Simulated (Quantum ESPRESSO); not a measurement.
# MnPd with spin–orbit coupling along several axes

Aim: the energy of MnPd with its moments along several crystal axes.

Program: Quantum ESPRESSO 7.5. Level of theory: PBEsol; plane waves with PseudoDojo 0.4.1 SR PBEsol standard potentials, then spin–orbit coupling on the fully relativistic files of the same set. Results are calculated unless marked as measured.

Most raw output is cut from this account.

In doubt: a PseudoDojo file used here is known to give poor structures and forces, which bears on pressures, cells, forces and phonons.

### Step 1. The starting structure

Symmetry: P4/mmm, No. 123, tetragonal system. Conventional cell: a = 2.877 Å, b = 2.877 Å, c = 3.585 Å, α = 90.00°, β = 90.00°, γ = 90.00°. Nearest to Mn lie 8 Pd at 2.71 Å and 4 Mn at 2.88 Å. Pd has 8 Mn at 2.71 Å and 4 Pd at 2.88 Å nearest. Farther neighbours are not listed.

Coordinates:

```cif
data_structure
_symmetry_space_group_name_H-M 'P4/mmm'
_symmetry_Int_Tables_number 123
_cell_length_a 2.8770
_cell_length_b 2.8770
_cell_length_c 3.5850
_cell_angle_alpha 90.000
_cell_angle_beta 90.000
_cell_angle_gamma 90.000
_cell_volume 29.67
loop_
_atom_site_label
_atom_site_type_symbol
_atom_site_symmetry_multiplicity
_atom_site_Wyckoff_symbol
_atom_site_fract_x
_atom_site_fract_y
_atom_site_fract_z
_atom_site_occupancy
Mn1 Mn 1 a 0.00000 0.00000 0.00000 1
Pd1 Pd 1 d 0.50000 0.50000 0.50000 1
```

The cell comes from the Crystallography Open Database.

### Step 2. Collinear run on scalar-relativistic files

Contents of pw.in:

```
&CONTROL
  calculation = 'scf'
  prefix = 'pwscf'
  outdir = './tmp'
  pseudo_dir = './pseudo'
  disk_io = 'low'
/
&SYSTEM
  ibrav = 0
  celldm(1) = 8
  nat = 2
  ntyp = 2
  ecutwfc = 96
  nbnd = 25
  occupations = 'smearing'
  smearing = 'fd'
  degauss = 0.00367493
  nspin = 2
  starting_magnetization(1) = 0.2333
  starting_magnetization(2) = 0
/
&ELECTRONS
  conv_thr = 4d-11
  electron_maxstep = 150
  mixing_beta = 0.3
/
ATOMIC_SPECIES
Mn     54.9380 Mn.upf
Pd    106.4200 Pd.upf
CELL_PARAMETERS alat
   0.6795927575685    0.0000000000000    0.0000000000000
   0.0000000000000    0.6795927575685    0.0000000000000
   0.0000000000000    0.0000000000000    0.8468335195979
ATOMIC_POSITIONS crystal
Mn      0.0000000000    0.0000000000    0.0000000000
Pd      0.5000000000    0.5000000000    0.5000000000
K_POINTS automatic
10 10 10 0 0 0
```

Started as:

```sh
> OMP_NUM_THREADS=1 mpirun -n 4 pw.x -nk 4 -in pw.in > pw.out
```

Wall time 2.3 min (4 MPI ranks of Intel Xeon Platinum 8175M at 2.50GHz (Skylake/Cascade Lake), shared host); peak memory 0.59 GiB.

Spin moment in the atom's sphere by atom:

```csv
atom,spin moment in the atom's sphere (μB)
Mn1,3.89
Pd2,0.36
```

Read from the output:

- smearing term TS: 0.006337 eV
- magnetization: 4.357 μB
- absolute magnetization: 4.444 μB
- final state: ferromagnetic

### Step 3. One pass along [001] on 13×13×13

Each pass runs in a folder of its own that holds a copy of a collinear save from that input. The collinear spin density is turned to the axis, and its potential is diagonalised once with spin–orbit coupling on fully relativistic PseudoDojo files; the sums over occupied states, with the smearing term, are then compared.

Contents of pass.in:

```
&CONTROL
  calculation = 'nscf'
  prefix = 'pwscf'
  outdir = './tmp'
  pseudo_dir = './pseudo_fr'
  disk_io = 'low'
/
&SYSTEM
  ibrav = 0
  celldm(1) = 8
  nat = 2
  ntyp = 2
  ecutwfc = 96
  nbnd = 48
  occupations = 'smearing'
  smearing = 'fd'
  degauss = 0.00367493
  noncolin = .true.
  lspinorb = .true.
  lforcet = .true.
  starting_magnetization(1) = 0.2333
  angle1(1) = 0
  angle2(1) = 0
  starting_magnetization(2) = 0
  angle1(2) = 0
  angle2(2) = 0
/
&ELECTRONS
  conv_thr = 4d-11
  electron_maxstep = 150
  mixing_beta = 0.3
  startingpot = 'file'
  startingwfc = 'random'
  diago_thr_init = 1d-09
  diago_full_acc = .true.
/
ATOMIC_SPECIES
Mn     54.9380 Mn.upf
Pd    106.4200 Pd.upf
CELL_PARAMETERS alat
   0.6795927575685    0.0000000000000    0.0000000000000
   0.0000000000000    0.6795927575685    0.0000000000000
   0.0000000000000    0.0000000000000    0.8468335195979
ATOMIC_POSITIONS crystal
Mn      0.0000000000    0.0000000000    0.0000000000
Pd      0.5000000000    0.5000000000    0.5000000000
K_POINTS automatic
13 13 13 0 0 0
```

Started as:

```sh
> OMP_NUM_THREADS=1 mpirun -n 4 pw.x -nk 4 -in pass.in > pass.out
```

The job ended after 3.1 min (4 MPI ranks; peak memory 1.2 GiB; 12 min of CPU time).

### Step 4. One pass along [100] on 13×13×13

Edit pass.in of step 3 so:

```diff
@@ -21,6 +21,6 @@
   starting_magnetization(1) = 0.2333
-  angle1(1) = 0
+  angle1(1) = 90
   angle2(1) = 0
   starting_magnetization(2) = 0
-  angle1(2) = 0
+  angle1(2) = 90
   angle2(2) = 0
```

Wall time 6.1 min (4 MPI ranks); peak memory 1.9 GiB.

### Step 5. The smearing term

The sum of energies times occupations is what pw.x prints as eband (for fewer than 100 k points). With Fermi–Dirac smearing the quantity to compare holds −TS as well, computed here from the energies and weights in the run's XML file (meV a cell, from the first axis, mesh 13×13×13):

```csv
axis,plain sum,−TS,free energy
[001],0.0000,0.0000,0.0000
[100],0.1943,-0.0436,0.1507
```

### Step 6. Shares of the atoms

projwfc.x runs in the folder of each pass; ef_0 is the Fermi energy of the pass along the first axis on this mesh. The input for the second axis:

Contents of projwfc.in:

```
&PROJWFC
  prefix = 'pwscf'
  outdir = './tmp'
  lsym = .false.
  filproj = 'proj'
  lforcet = .true.
  ef_0 = 17.31224805
  ngauss = -99
  degauss = 0.00367493
  DeltaE = 0.05
/
```

Started as:

```sh
> OMP_NUM_THREADS=1 mpirun -n 4 projwfc.x -nk 4 -in projwfc.in > projwfc.out
```

The job ended after 10 s (4 MPI ranks; peak memory 0.33 GiB).

The plain sum projected on atomic orbitals, with energies counted from the first axis' chemical potential (meV, from the first axis):

```csv
atom,[100]
Mn1,0.148
Pd2,-0.024
```

### Step 7. The axes together

A pass yields neither state nor moment: for the force theorem these columns are the collinear run's. Anisotropy, by row:

```csv
way,mesh,axis,state,energy less the first axis' (meV a primitive cell),largest spin moment (μB),CPU time (s)
force theorem,13x13x13,[001],ferromagnetic,0,3.89,745.2
force theorem,13x13x13,[100],ferromagnetic,0.1507,3.89,1459
```

### Step 8. Outcome

| Property | Result |
| --- | --- |
| state | ferromagnetic |
| largest spin moment | 3.89 μB |
| easy axis of those tried, on this mesh | not resolved |
| energy along [100] less [001] (force theorem) | 0.151 meV a primitive cell, 0.81 MJ/m³ |

**Reading.** On 13×13×13, leaving out the smearing term would shift a difference by 0.044 meV, against 0.15 meV for the largest. On 13×13×13, in the projected sum for [100] the largest share falls on Mn1; the shares lack the smearing term and what the atomic orbitals miss, so they do not add up to the whole. Differences this small usually change with the mesh, so the easy axis is taken as not resolved. One mesh cannot show that the size is converged, and with itinerant moments even the sign can change with the mesh. Shape anisotropy is not included. The moments were started parallel in the primitive cell; if the crystal orders otherwise, its anisotropy is another.

[Logs and program files are shortened in this print: banners, set-up blocks, solver, clock and traceback lines can be left out without a mark of their own.]

[Logs are printed without paths, hosts, clocks, repeated set-up lines and the standing remarks that a program may print on its own settings, such as how far it seeks lower states.]

[Hosts, paths, dates, database ids (printed as entryN), source tags and the programs' standing remarks are cut or masked in the printed files.]

[Where a cell is said to come from a database of computed structures, the database is the Materials Project.]
